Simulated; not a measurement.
Computed results, one entry a study.

```
GaN (F-43m): from the cell to its phonons
1.0
     0.00000    2.22760    2.22760
     2.22760    0.00000    2.22760
     2.22760    2.22760    0.00000
Ga N
1 1
Direct
  0.00000 0.00000 0.00000
  0.75000 0.75000 0.75000
# method: DFT LDA, scalar-relativistic, plane waves, PAW; PAW set soft_1
# program: unnamed code
# settings of one run: cutoff 420 eV, 12×12×12 k-mesh, 4×4×4 q-mesh, fixed occupations, PAW set soft 1
# cost: 4 runs, 2.9 min in all on 4 threads of Intel Xeon Platinum 8488C (Sapphire Rapids), shared host (the runs of this entry)
# notes: The program’s warnings: phonon interpolation lacks quadrupole term. The program warns that the interpolation holds no quadrupole term, so branches close to Γ can be off in this crystal. The PAW files were made for PBE and serve the other functionals too. With the macroscopic field of the longitudinal modes the top of the zone-centre spectrum lies at 731 cm⁻¹, against 553 cm⁻¹ without it. Averaged over orientations, the strongest Raman line at 532 nm and 300 K is at 552 cm⁻¹, among the modes without the field; their longitudinal partners can be Raman active too. The tensors are the static, non-resonant ones, while 532 nm light (2.33 eV) lies above the computed gap. [rest of the remark cut]
# space group after relaxation (within 0.01 Å): F-43m
# volume per atom: 11.1 Å³
# gap on the k-mesh: 1.96 eV
# highest optical mode at the zone centre (no LO-TO term): 553 cm⁻¹
# top of the zone-centre spectrum with the field: 731 cm⁻¹
# lowest optical zone-centre mode: 553 cm⁻¹
# mean high-frequency dielectric constant: 5.76
# mean static dielectric constant: 10.1
# largest Born charge (third of the trace): 2.63 e
# lowest mode on the q mesh (acoustic modes at Γ apart): 104 cm⁻¹
# highest frequency on the path or at a solved wavevector: 731 cm⁻¹
# zero-point energy per atom: 78.7 meV
# heat capacity at 300 K: 17.5 J/(mol atoms K)
# vibrational entropy at 300 K: 16.1 J/(mol atoms K)
# Debye temperature (second moment): 886 K
# imaginary modes on the 4×4×4 q mesh: none
```

[Logs are printed without paths, hosts, clocks, repeated set-up lines and the standing remarks that a program may print on its own settings, such as how far it seeks lower states.]

[Hosts, paths, dates, database ids (printed as entryN), source tags and the programs' standing remarks are cut or masked in the printed files.]
